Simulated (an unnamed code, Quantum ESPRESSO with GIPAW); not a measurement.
# KHCO2: working out the 17O quadrupolar coupling

A plane-wave PAW calculation (PBEsol, the unnamed code) gives this electric field gradient, in 10²¹ V/m² and Cartesian axes, at one O site of KHCO2 (atom 3; bound to CK4; site symmetry m):

```
      4.4158       -8.6139        0.0000
     -8.6139       -8.6043        0.0000
      0.0000        0.0000        4.1884
```

17O has spin 5/2, Q = -0.02558 barn and |γ|/2π = 5.7742 MHz/T. The cell is the Cmcm form of a database entry, atoms relaxed, static and at 0 K. The PAW files were made for PBE.

**Task.** Find C_Q, η_Q and ν_Q, and the shift and width of the central transition under fast MAS at 9.4 T and 14.1 T.

1. The tensor is symmetric and traceless. Its eigenvalues, ordered by size, are V_xx = 4.1884, V_yy = 8.7030 and V_zz = -12.8915.

2. η_Q = (V_xx − V_yy)/V_zz = 0.350.

3. C_Q = eQV_zz/h. One unit of 10²¹ V/m² with one barn gives 24.18 MHz, so C_Q = 24.18 × −0.02558 × −12.8915 = 7.974 MHz. A spectrum shows its size, not its sign.

4. ν_Q = 3C_Q/[2I(2I−1)] = 1.196 MHz in size, and P_Q = |C_Q|√(1 + η²/3) = 8.135 MHz.

5. The resonances lie at ν0 = 54.28 and 81.42 MHz, so ν_Q/ν0 is 0.022 at most and second order holds. The centre of gravity moves by δ_Q = −(3/40)(P_Q/ν0)² F × 10⁶ ppm, with F = [I(I+1) − 3/4]/[I²(2I−1)²] = 0.08: -135 ppm at 9.4 T and -59.9 ppm at 14.1 T.

6. Summing the second-order term over orientations gives a full width of 311 ppm (17 kHz) and 138 ppm (11 kHz). In ppm both fall as 1/B²: (9.4/14.1)² = 0.444. The spinning rate must pass the static width for this shape to show cleanly.

Measured cost: 5.1 s on 4 threads of Intel Xeon Platinum 8259CL at 2.50GHz (Skylake/Cascade Lake), shared host (unnamed code, SCF and fields at the nuclei, PBEsol, KHCO2, 10 atoms, k-mesh 4×4×3, cutoff 420 eV).

[Banner, clock, file and message-heading lines were taken out of the pw.x and gipaw.x logs.]

[Logs are printed without paths, hosts, clocks, repeated set-up lines and the standing remarks that a program may print on its own settings, such as how far it seeks lower states.]

[Hosts, paths, dates, database ids (printed as entryN), source tags and the programs' standing remarks are cut or masked in the printed files.]

[This study's Quantum ESPRESSO runs used a patched development version (8.0dev).]
